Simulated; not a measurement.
All by the program, r2SCAN, independent particles, without spin-orbit coupling, without spin polarisation; meshes and broadenings differ.

Question: Order these by least direct gap, lowest first.
A. GaN (F-43m), 11.4 Å³ an atom
B. Ba2HN (R-3m), 24.0 Å³ an atom
C. AlN (F-43m), 10.4 Å³ an atom
D. Al2O3 (R-3c), 8.5 Å³ an atom

Answer: B (1.61 eV), A (2.13 eV), C (4.85 eV), D (7.11 eV).

For reference: AlN, least direct gap 4.85 eV, ε∞ = 4.25 along the first axis, strongest peak along the first axis at 8.76 eV; GaN, least direct gap 2.13 eV, ε∞ = 5.47 along the first axis, strongest peak along the first axis at 9.70 eV; Ba2HN, least direct gap 1.61 eV, ε∞ = 6.38 along the first axis, strongest peak along the first axis at 3.34 eV; Al2O3, least direct gap 7.11 eV, ε∞ = 3.06 along the first axis, strongest peak along the first axis at 12.35 eV.

Wall times in the study that this comes from, which may hold more runs than are used here, on shared hosts:

| run | level | formula | atoms | k-mesh | cutoff | dense mesh | hardware | wall time |
| --- | --- | --- | --- | --- | --- | --- | --- | --- |
| SCF and bands | PBE | AlN | 2 | 9×9×9 | 420 eV | – | 4 threads of Arm Neoverse V2 | 0.53 s |
| SCF and optical response | r2SCAN | AlN | 2 | 9×9×9 | 500 eV | 12×12×12 | 4 threads of Arm Neoverse V2 | 4.1 s |
| SCF and bands | PBE | GaN | 2 | 9×9×9 | 420 eV | – | 4 threads of Intel Xeon Platinum 8488C (Sapphire Rapids) | 0.57 s |
| SCF and optical response | r2SCAN | GaN | 2 | 9×9×9 | 500 eV | 10×10×10 | 4 threads of Intel Xeon Platinum 8488C (Sapphire Rapids) | 4.3 s |
| SCF and bands | PBE | Ba2HN | 4 | 7×7×7 | 420 eV | – | 4 threads of Intel Xeon Platinum 8488C (Sapphire Rapids) | 1.8 s |
| SCF and optical response | r2SCAN | Ba2HN | 4 | 7×7×7 | 500 eV | 8×8×8 | 4 threads of Intel Xeon Platinum 8488C (Sapphire Rapids) | 52 s |
| SCF and bands | PBE | Al2O3 | 10 | 6×6×6 | 420 eV | – | 4 threads of Arm Neoverse V1 | 3.4 s |
| SCF and optical response | r2SCAN | Al2O3 | 10 | 6×6×6 | 500 eV | 6×6×6 | 4 threads of Arm Neoverse V1 | 43 s |
